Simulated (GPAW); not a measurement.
**Core-hole calculation of the Li K edge in Li2Se (Fm-3m)**

Aim: the near-edge shape at the Li K edge of Li2Se (Fm-3m), and what the core hole does to it.

Calculated with GPAW 26.7.0; X-ray absorption from dipole matrix elements to empty bands, plane-wave PAW LDA.

## 1. Starting point

Symmetry: Fm-3m, No. 225, cubic system. Conventional cell: a = 6.005 Å, b = 6.005 Å, c = 6.005 Å, α = 90.00°, β = 90.00°, γ = 90.00°. Nearest to Se lie 8 Li at 2.60 Å. Nearest to Li lie 4 Se at 2.60 Å. Farther neighbours and most contacts between anions are not listed.

## 2. Ground state of the crystal

The ground state comes first: it tells whether the system has a gap, which decides how the excited electron is treated.

File scf.py:

```python
import numpy as np
from ase import Atoms
from ase.parallel import parprint, paropen
from gpaw import GPAW, PW, FermiDirac, Mixer, MixerDif, setup_paths
from gpaw.test import gen
setup_paths.insert(0, '.')
gen('Li', name='nch1s', xcname='LDA', corehole=(1, 0, 0), write_xml=True)
from gpaw.mpi import world
world.barrier()

atoms = Atoms('SeLi2',
    cell=[[0, 3.0025, 3.0025],
     [3.0025, 0, 3.0025],
     [3.0025, 3.0025, 0]],
    scaled_positions=[[0, 0, 0],
     [0.75, 0.75, 0.75],
     [0.25, 0.25, 0.25]],
    pbc=True)
atoms.calc = calc = GPAW(legacy_gpaw=True, mode=PW(500), xc='LDA', setups={1: 'nch1s'},
    kpts={'size': (7, 7, 7), 'gamma': True}, occupations=FermiDirac(0.05),
    charge=0, mixer=Mixer(0.1, 5, 50), maxiter=150,
    convergence={'density': 0.0001}, txt='scf.txt')
energy = atoms.get_potential_energy() + calc.get_reference_energy()
ef = calc.get_fermi_level()
out = dict(energy=energy, fermi=ef, forces=atoms.get_forces().tolist())
parprint(f'all-electron energy {energy:.4f} eV, Fermi level {ef:.4f} eV')
ev = np.array([[calc.get_eigenvalues(k, s) for k in range(len(calc.get_ibz_k_points()))] for s in range(calc.get_number_of_spins())])
out['homo'], out['lumo'], out['counts'] = ev[ev < ef].max(), ev[ev > ef].min(), sorted(set((ev < ef).sum((0, 2)).tolist()))
out['filled'] = (ev[:, 0] < ef).sum(1).tolist()
import json
with paropen('out.json', 'w') as f:
    json.dump(out, f)
```

Started as:

```bash
$ OMP_NUM_THREADS=1 mpirun -n 4 gpaw python scf.py
```

Numbers of over 12 decimals in the logs are rounded to 6 here.

The program printed:

```text
Input parameters:
  convergence: {density: 0.0001}
  kpts: {gamma: True,
         size: (7, 7, 7)}
  maxiter: 150
  mixer: {backend: pulay,
          beta: 0.1,
          method: separate,
          nmaxold: 5,
          weight: 50}
  mode: {ecut: 500.0,
         name: pw}
  occupations: {fixmagmom: False,
                name: fermi-dirac,
                width: 0.05}
  setups: {1: nch1s}

Initialize ...

[... PAW data sets ...]

Reference energy: -66416.391241  # eV

Spin-paired calculation

[... convergence settings ...]
Symmetries present (total): 24
  [... symmetry matrices ...]

343 k-points: 7 x 7 x 7 Monkhorst-Pack grid
20 k-points in the irreducible part of the Brillouin zone
       k-points in crystal coordinates                weights
   0:     0.00000000    0.00000000    0.00000000          1/343
   1:     0.14285714    0.14285714    0.00000000          6/343
   2:     0.14285714    0.14285714    0.14285714          8/343
   3:     0.28571429    0.14285714    0.14285714         12/343
   4:     0.28571429    0.28571429    0.00000000          6/343
   5:     0.28571429    0.28571429    0.14285714         24/343
   6:     0.28571429    0.28571429    0.28571429          8/343
   7:     0.42857143   -0.28571429   -0.28571429         12/343
   8:     0.42857143    0.28571429   -0.42857143         48/343
   9:     0.42857143    0.28571429   -0.28571429         24/343
          ...
  19:     0.42857143    0.42857143    0.42857143          8/343

Wave functions: Plane wave expansion
  Cutoff energy: 500.000 eV
  Number of coefficients (min, max): 1362, 1392
  Pulay-stress correction: 0.000000 eV/Ang^3 (de/decut=0.000000)
  Using FFTW library
  Wavefunction extrapolation:
    Improved wavefunction reuse through dual PAW basis

Occupation numbers: Fermi-Dirac:
  width: 0.0500  # eV

Eigensolver
   Davidson(niter=2)

Densities:
  Coarse grid: 24*24*24 grid
  Fine grid: 48*48*48 grid
  Total Charge: 0.000000

Density mixing:
  Method: separate
  Backend: pulay
  Linear mixing parameter: 0.1
  old densities: 5
  Width of damping distribution: 1.1
  Damping of long wavelength oscillations: 50

[... Hamiltonian set-up ...]
Number of atoms: 3
Number of atomic orbitals: 12
Number of bands in calculation: 9
Number of valence electrons: 8
Bands to converge: occupied

... initialized

Initializing position-dependent things.

Density initialized from atomic densities
Creating initial wave functions:
  9 bands from LCAO basis set

                     Li

            Li

       Se

Atomic positions and initial magnetic moments

Positions:
   0 Se     0.000000    0.000000    0.000000    ( 0.0000,  0.0000,  0.0000)
   1 Li     4.503750    4.503750    4.503750    ( 0.0000,  0.0000,  0.0000)
   2 Li     1.501250    1.501250    1.501250    ( 0.0000,  0.0000,  0.0000)

Unit cell:
           periodic     x           y           z      points  spacing
  1. axis:    yes    0.000000    3.002500    3.002500    24     0.1445
  2. axis:    yes    3.002500    0.000000    3.002500    24     0.1445
  3. axis:    yes    3.002500    3.002500    0.000000    24     0.1445

  Lengths:   4.246176   4.246176   4.246176
  Angles:   60.000000  60.000000  60.000000

Effective grid spacing dv^(1/3) = 0.1576

iter:   1   -12.154454
iter:   2   -12.139989   -2.18  -1.00
iter:   3   -12.102497   -2.50  -1.05
iter:   4   -12.100257   -3.16  -1.51
iter:   5   -12.098520c  -3.26  -1.83
iter:   6   -12.098552c  -4.08  -2.93
iter:   7   -12.098581c  -4.42  -2.79
iter:   8   -12.098566c  -4.80  -3.06
iter:   9   -12.098567c  -5.31  -3.79
iter:  10   -12.098567c  -5.81  -3.77
iter:  11   -12.098567c  -6.18  -3.96
iter:  12   -12.098567c  -6.68  -3.95
iter:  13   -12.098567c  -6.98  -3.98
iter:  14   -12.098567c  -7.60c -4.44c

Converged after 14 iterations.

Dipole moment: (-0.001513, -0.001513, -0.001513) |e|*Ang

Energy contributions relative to reference atoms: (reference = -66416.391241)

Kinetic:        +15.025416
Potential:      -14.832840
External:        +0.000000
XC:             -12.273788
Entropy (-ST):   -0.000000
Local:           -0.017356
SIC:             +0.000000
--------------------------
Free energy:    -12.098567
Extrapolated:   -12.098567

Showing only first 2 kpts
 Kpt  Band  Eigenvalues  Occupancy
  0     2      1.46093    2.00000
  0     3      1.46093    2.00000
  0     4      4.65189    0.00000
  0     5      6.94149    0.00000

  1     2      1.09803    2.00000
  1     3      1.09803    2.00000
  1     4      5.44147    0.00000
  1     5      7.05844    0.00000

Fermi level: 2.70288

Gap: 2.944 eV
Transition (v -> c):
  (s=0, k=0, n=3, [0.00, 0.00, 0.00]) -> (s=0, k=16, n=4, [0.43, 0.43, 0.00])
Direct/indirect transitions are different
Direct gap: 3.191 eV
Transition at: (s=0, k=0, n=3, [0.00, 0.00, 0.00])

Forces in eV/Ang:
  0 Se    0.00000    0.00000   -0.00000
  1 Li    0.00000   -0.00000   -0.00000
  2 Li    0.00000   -0.00000    0.00000
Scalar-relativistic atomic LDA calculation for Li (Lithium, Z=3)
Core hole in 1s state (1s occupation: 2.0)
300 radial gridpoints.
|------------------------------------------------|
|------------------------------------------------|
[... the atom generator's iteration count ...]

Energy contributions:
-------------------------
Kinetic:       +7.239206
XC:            -1.652020
Potential:    -12.922674
-------------------------
Total:         -7.335488

state      eigenvalue         ekin         rmax
-----------------------------------------------
1s^2.0 :    -1.878344     3.502985        0.365
2s^1.0 :    -0.105610     0.233235        3.124
2p^0.0 :    -0.041382     0.137004        3.898
-----------------------------------------------
(units: Bohr and Hartree)

Generating PAW setup
Kinetic energy of the core from tauc = 7.006868
Cutoffs:
rc(s)=2.000
rc(p)=2.000
rc(d)=2.000
rc(vbar)=1.800
rc(comp)=2.000
rc(nct)=2.000

Kinetic energy of the core states: 7.005971
Charge: 0.0
Core electrons: 2.0
Valence electrons: 1.0
Pseudo-core charge: 0.168869
Shape function alpha=2.500
Pseudo-electron charge 1.164086
state    eigenvalue         norm
--------------------------------
2s(1) :    -0.105610     0.995217
*s    :     0.894390
2p(0) :    -0.041382     0.995581
*p    :     0.958618
*d    :     0.000000
--------------------------------

Diagonalizing with gridspacing h=0.050

state   all-electron     PAW
-------------------------------
2s:      -0.105610    -0.105589
2p:      -0.041382    -0.041286
*d:                    0.026692
*f:                    0.061621
-------------------------------
all-electron energy -66428.4898 eV, Fermi level 2.7029 eV
```

The job ended after 3.3 s (4 MPI ranks of Arm Neoverse V2, shared host; peak memory 0.18 GiB; 13 s of CPU time).

The mesh shows a gap of 2.94 eV, so the hole is first treated in a charged cell, without the excited electron.

## 3. Spectrum without a core hole, Li atom 2

Without a hole the spectrum is the empty density of states of the right symmetry on the absorber, weighted by matrix elements. It needs only the small cell and serves as the baseline. The data set with a hole of occupation 0 only carries the core orbital.

The absorber has 4 Se at 2.60 Å (tetrahedral, site symmetry -43m).

File xas.py:

```python
import numpy as np
from ase import Atoms
from ase.parallel import parprint, paropen
from gpaw import GPAW, PW, FermiDirac, Mixer, MixerDif, setup_paths
from gpaw.test import gen
setup_paths.insert(0, '.')
gen('Li', name='nch1s', xcname='LDA', corehole=(1, 0, 0), write_xml=True)
from gpaw.mpi import world
world.barrier()

atoms = Atoms('SeLi2',
    cell=[[0, 3.0025, 3.0025],
     [3.0025, 0, 3.0025],
     [3.0025, 3.0025, 0]],
    scaled_positions=[[0, 0, 0],
     [0.75, 0.75, 0.75],
     [0.25, 0.25, 0.25]],
    pbc=True)
atoms.calc = calc = GPAW(legacy_gpaw=True, mode=PW(500), xc='LDA', setups={1: 'nch1s'},
    kpts={'size': (7, 7, 7), 'gamma': True}, occupations=FermiDirac(0.02),
    charge=0, mixer=Mixer(0.1, 5, 50), maxiter=150,
    convergence={'density': 0.0001}, txt='scf.txt')
energy = atoms.get_potential_energy() + calc.get_reference_energy()
ef = calc.get_fermi_level()
out = dict(energy=energy, fermi=ef, forces=atoms.get_forces().tolist())
parprint(f'all-electron energy {energy:.4f} eV, Fermi level {ef:.4f} eV')
ev = np.array([[calc.get_eigenvalues(k, s) for k in range(len(calc.get_ibz_k_points()))] for s in range(calc.get_number_of_spins())])
out['homo'], out['lumo'], out['counts'] = ev[ev < ef].max(), ev[ev > ef].min(), sorted(set((ev < ef).sum((0, 2)).tolist()))
out['filled'] = (ev[:, 0] < ef).sum(1).tolist()

from ase.units import Ha
from gpaw.xas import dipole_matrix_elements
nb = int(calc.get_number_of_electrons() / 2) + 36
top = nb
nscf = calc.fixed_density(kpts={'size': (4, 4, 4), 'gamma': True},
    convergence={'eigenstates': 1.0}, txt='nscf.txt')
nscf.diagonalize_full_hamiltonian(nbands=nb)
cell = atoms.cell.array
ops = [cell.T @ U.T @ np.linalg.inv(cell.T) for U in nscf.wfs.kd.symmetry.op_scc]
filled = [4]  # bands filled in the ground state, by spin
E = np.arange(-25, 34, 0.1)
fwhm = np.interp(E, [4, 25], [0.9, 3.5])
Y, X, zero, highest = 0, 0, 1e9, 1e9
for spin in range(nscf.get_number_of_spins()):
    wfs = nscf.wfs
    A = dipole_matrix_elements(wfs.setups[1])
    eps = np.zeros((wfs.kd.nibzkpts, nb))
    d = np.zeros((3, A.shape[1], wfs.kd.nibzkpts, nb), complex)
    for kpt in wfs.kpt_u:
        if kpt.s == spin and 1 in kpt.P_ani:
            eps[kpt.k] = kpt.eps_n * Ha
            d[:, :, kpt.k] = (kpt.weight * wfs.nspins / 2) ** 0.5 * np.inner(A, kpt.P_ani[1])
    world.sum(eps)
    world.sum(d)
    T = np.einsum('amkn,bmkn->abkn', d, d.conj()).real
    T = sum(np.einsum('ai,ijkn,bj->abkn', R, T, R) for R in ops) / len(ops)
    empty = np.ones_like(eps, bool) & (np.arange(nb) >= filled[spin])
    zero, highest = min(zero, eps[empty].min()), min(highest, eps[:, top - 1].min())
    lines = [(eps, T, empty)] if spin == 0 else lines + [(eps, T, empty)]
for eps, T, empty in lines:
    f = np.einsum('aakn->akn', T).reshape(3, -1)
    x = eps.ravel() - zero
    w = np.interp(x, E, fwhm) / 2.35482
    g = np.exp(-0.5 * ((E[:, None] - x) / w) ** 2) / (w * (2 * np.pi) ** 0.5)
    Y = Y + (f * empty.ravel()) @ g.T
    X = X + (f * ~empty.ravel()) @ g.T
out.update(E=E.round(2).tolist(), xas=Y.tolist(), xes=X.tolist(), zero=zero, valid=highest - zero, nk=len(eps), nb=nb)
for i in range(0, len(E), 10):
    parprint(f'{E[i]:7.2f}', *(f'{v:10.3e}' for v in Y[:, i]))
import json
with paropen('out.json', 'w') as f:
    json.dump(out, f)
```

Started as:

```bash
$ OMP_NUM_THREADS=1 mpirun -n 4 gpaw python xas.py
```

The program printed:

```text
Input parameters:
  convergence: {density: 0.0001}
  kpts: {gamma: True,
         size: (7, 7, 7)}
  maxiter: 150
  mixer: {backend: pulay,
          beta: 0.1,
          method: separate,
          nmaxold: 5,
          weight: 50}
  mode: {ecut: 500.0,
         name: pw}
  occupations: {fixmagmom: False,
                name: fermi-dirac,
                width: 0.02}
  setups: {1: nch1s}

Initialize ...

[...]
*p    :     0.958618
*d    :     0.000000
--------------------------------

Diagonalizing with gridspacing h=0.050

state   all-electron     PAW
-------------------------------
2s:      -0.105610    -0.105589
2p:      -0.041382    -0.041286
*d:                    0.026692
*f:                    0.061621
-------------------------------
all-electron energy -66428.4898 eV, Fermi level 2.7029 eV
[...]
32.00  1.908e-03  1.908e-03  1.908e-03
  33.00  1.743e-03  1.743e-03  1.743e-03
[key lines of the parts left out:]
Converged after 14 iterations.
Dipole moment: (-0.001513, -0.001513, -0.001513) |e|*Ang
Free energy:    -12.098567
Fermi level: 2.70288
```

The job ended after 14 s (4 MPI ranks; peak memory 0.41 GiB).

The Li K spectrum, Li atom 2, no core hole (energy from the lowest empty level; intensity scaled to a mean of 1 over the first 20 eV):

```csv
E (eV),intensity
-2.00,0.00
-1.25,0.00
-0.50,0.02
0.25,0.05
1.00,0.27
1.75,0.43
2.50,0.68
3.25,1.30
4.00,1.24
4.75,2.10
5.50,0.50
6.25,0.30
7.00,0.44
7.75,1.05
8.50,1.68
9.25,1.82
10.00,1.77
10.75,1.59
11.50,1.75
12.25,1.88
13.00,1.46
13.75,1.08
14.50,0.92
15.25,0.70
16.00,0.52
16.75,0.52
17.50,0.57
18.25,0.61
19.00,0.67
19.75,0.80
20.50,0.95
21.25,1.00
22.00,0.95
22.75,0.85
23.50,0.75
24.25,0.67
25.00,0.63
25.75,0.61
26.50,0.60
27.25,0.56
28.00,0.51
28.75,0.48
29.50,0.48
30.25,0.49
31.00,0.50
31.75,0.50
```

Main maxima below 24 eV (height): 1.5 eV (0.51), 3.1 eV (1.34), 4.6 eV (2.24), 9.4 eV (1.82), 12.1 eV (1.91) and 21.2 eV (1.00). A K edge sees empty p states on the absorber.

The same matrix elements for filled bands give the Li K emission of Li atom 2 (ground-state approximation; energy from the lowest empty level, largest value 1):

```csv
E (eV),emission
-24.00,0.00
-23.25,0.00
-22.50,0.00
-21.75,0.00
-21.00,0.00
-20.25,0.00
-19.50,0.00
-18.75,0.00
-18.00,0.00
-17.25,0.00
-16.50,0.00
-15.75,0.00
-15.00,0.00
-14.25,0.10
-13.50,0.10
-12.75,0.00
-12.00,0.00
-11.25,0.00
-10.50,0.00
-9.75,0.00
-9.00,0.00
-8.25,0.00
-7.50,0.00
-6.75,0.00
-6.00,0.08
-5.25,0.45
-4.50,0.79
-3.75,0.93
-3.00,0.35
-2.25,0.02
-1.50,0.00
-0.75,0.00
0.00,0.00
0.75,0.00
1.50,0.00
2.25,0.00
3.00,0.00
```

Emission maxima: -13.8 eV (0.15) and -4.0 eV (1.00).

## 4. Reference energy of the supercell

The photon energy needs a difference of total energies, so the cell and mesh of the coming hole run are first run without a hole.

scf.py, as its differences from that of step 2:

```diff
@@ -10,12 +10,27 @@
 
-atoms = Atoms('SeLi2',
-    cell=[[0, 3.0025, 3.0025],
-     [3.0025, 0, 3.0025],
-     [3.0025, 3.0025, 0]],
+atoms = Atoms('Se6Li12',
+    cell=[[3.0025, 6.005, 3.0025],
+     [6.005, -3.0025, -3.0025],
+     [3.0025, 3.0025, -6.005]],
     scaled_positions=[[0, 0, 0],
-     [0.75, 0.75, 0.75],
-     [0.25, 0.25, 0.25]],
+     [0.5, 0.16666667, 0.16666667],
+     [0, 0.33333333, 0.33333333],
+     [0.5, 0.5, 0.5],
+     [0, 0.66666667, 0.66666667],
+     [0.5, 0.83333333, 0.83333333],
+     [0.125, 0.375, 0.625],
+     [0.625, 0.54166667, 0.79166667],
+     [0.125, 0.70833333, 0.95833333],
+     [0.625, 0.875, 0.125],
+     [0.125, 0.04166667, 0.29166667],
+     [0.625, 0.20833333, 0.45833333],
+     [0.375, 0.125, 0.875],
+     [0.875, 0.29166667, 0.04166667],
+     [0.375, 0.45833333, 0.20833333],
+     [0.875, 0.625, 0.375],
+     [0.375, 0.79166667, 0.54166667],
+     [0.875, 0.95833333, 0.70833333]],
     pbc=True)
-atoms.calc = calc = GPAW(legacy_gpaw=True, mode=PW(500), xc='LDA', setups={1: 'nch1s'},
-    kpts={'size': (7, 7, 7), 'gamma': True}, occupations=FermiDirac(0.05),
+atoms.calc = calc = GPAW(legacy_gpaw=True, mode=PW(500), xc='LDA', setups={6: 'nch1s'},
+    kpts={'size': (2, 2, 2), 'gamma': True}, occupations=FermiDirac(0.02),
     charge=0, mixer=Mixer(0.1, 5, 50), maxiter=150,
```

Started as:

```bash
$ OMP_NUM_THREADS=1 mpirun -n 4 gpaw python scf.py
```

The program printed:

```text
Input parameters:
  convergence: {density: 0.0001}
  kpts: {gamma: True,
         size: (2, 2, 2)}
  maxiter: 150
  mixer: {backend: pulay,
          beta: 0.1,
          method: separate,
          nmaxold: 5,
          weight: 50}
  mode: {ecut: 500.0,
         name: pw}
  occupations: {fixmagmom: False,
                name: fermi-dirac,
                width: 0.02}
  setups: {6: nch1s}

Initialize ...

[...]
2s(1) :    -0.105610     0.995217
*s    :     0.894390
2p(0) :    -0.041382     0.995581
*p    :     0.958618
*d    :     0.000000
--------------------------------

Diagonalizing with gridspacing h=0.050

state   all-electron     PAW
-------------------------------
2s:      -0.105610    -0.105589
2p:      -0.041382    -0.041286
*d:                    0.026692
*f:                    0.061621
-------------------------------
all-electron energy -398570.7705 eV, Fermi level 2.6428 eV
[key lines of the parts left out:]
Converged after 20 iterations.
Dipole moment: (0.001424, 0.001182, 0.001424) |e|*Ang
Free energy:    -72.423098
Fermi level: 2.64284
```

Run time: 14 s. Hardware: 4 MPI ranks; peak memory 0.28 GiB.

Reference energy: -398570.770 eV with the cores included.

[end of part 1 of 2]

[Banner, clock and machine lines of the logs are left out without a mark of their own.]

[Logs are printed without paths, hosts, clocks, repeated set-up lines and the standing remarks that a program may print on its own settings, such as how far it seeks lower states.]

[Hosts, paths, dates, database ids (printed as entryN), source tags and the programs' standing remarks are cut or masked in the printed files.]

[Lists of maxima count a maximum above −3 eV only where it reaches 4 % of the highest in the window and stands out from its surroundings by 2 % of it (1.5 % where it reaches 55 %); shoulders and weaker maxima are passed over, and of the rest the first, up to two pre-edge ones and the few strongest are named.]
